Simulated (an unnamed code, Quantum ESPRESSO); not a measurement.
## BaO (P6_3/mmc): third-order response: A second program

unnamed code; DFT LDA, scalar-relativistic, plane waves, norm-conserving pseudopotentials of its library (PseudoDojo's, some remade).

The same cell goes through another code at the same cutoff. The files are of one family, but the unnamed code's library holds files of its own making for some heavy elements, so those for Ba may differ. Its k mesh is centred on Γ.

input.yaml reads:

```yaml
crystal:
  lattice:
    - [3.719583687, 0.0, 0.0]
    - [-1.8597918445, 3.2212539639, 0.0]
    - [0.0, 0.0, 6.4891432724]
  atoms:
    - { symbol: Ba, position: [0.3333333333, 0.6666666667, 0.25] }
    - { symbol: Ba, position: [0.6666666667, 0.3333333333, 0.75] }
    - { symbol: O, position: [0.0, 0.0, 0.5] }
    - { symbol: O, position: [0.0, 0.0, 0.0] }
kpoints:
  mp_grid: { grid: [9, 9, 6] }
hamiltonian:
  xc: lda
  pseudopotentials: { kind: nc, accuracy: standard }
scf:
  occupations: { method: fixed }
output:
  eigenvalues: true
basis:
  ecutwfc: 1142.878
phonons:
  method: dfpt
  dielectric: true
  rigid_motions: translations
  raman: true
```

On the command line:

```bash
$ dft run input.yaml --threads 16 --pin off --max-ram 32768MiB --backend cpu --events-out ev --progress --plain --runs-dir out
```

Before running it: what should come out for the lowest optical zone centre mode and infrared spectrum?

4 atoms give 9 optical modes at Γ; symmetry groups them and decides which can show, and 2 distinct lines are stronger than 1 % of the strongest. The crystal has an inversion centre, so only odd (u) modes absorb infrared light.

Read from the output:

```yaml
gap_on_the_k_mesh: 2.437 eV
sum_rule_residual_before_enforcement: 7.28e-5 eV/Å²
miss_of_the_charge_sum_rule: 2.92e-5 e
highest_optical_zone_centre_mode_no_lo_to_term: 434.2 cm⁻¹
lowest_optical_zone_centre_mode: 83.69 cm⁻¹
mean_high_frequency_dielectric_constant: 4.680
largest_born_charge_in_size_third_of_the_trace: 2.636 e
mean_static_dielectric_constant: 25.61
highest_mode_moved_by_the_lo_to_term: 424.3 cm⁻¹
```

Transverse modes. Lines of the infrared spectrum (strongest = 100):

```csv
position (cm⁻¹),label,"IR intensity ((D/Å)²/amu), degenerate modes summed, relative"
84,E2g,0.0
140,A2u,72
165,E2u,0.0
173,B1g,0.0
215,E1u,100
434,B2u,0.0
```

Activity x (w_L - w)^4 (n + 1)/w, 532 nm, 300 K. Raman lines, with heights relative to the strongest:

```
position (cm⁻¹)  label  Stokes intensity, strongest 100
             84    E2g                              100
            140    A2u                              0.0
            165    E2u                              0.0
            173    B1g                              0.0
            215    E1u                              0.0
            434    B2u                              0.0
```

The run (unnamed code, DFPT phonons and Raman tensors, LDA, BaO, 4 atoms, k-mesh 9×9×6, cutoff 1142.9 eV) took 3.5 min on 16 threads of Arm Neoverse V2, shared host.

[Host names and launcher messages were left out of these logs when they were recorded.]

[Logs are printed without paths, hosts, clocks, repeated set-up lines and the standing remarks that a program may print on its own settings, such as how far it seeks lower states.]

[Hosts, paths, dates, database ids (printed as entryN), source tags and the programs' standing remarks are cut or masked in the printed files.]

[This study's Quantum ESPRESSO runs used a patched development version (8.0dev).]
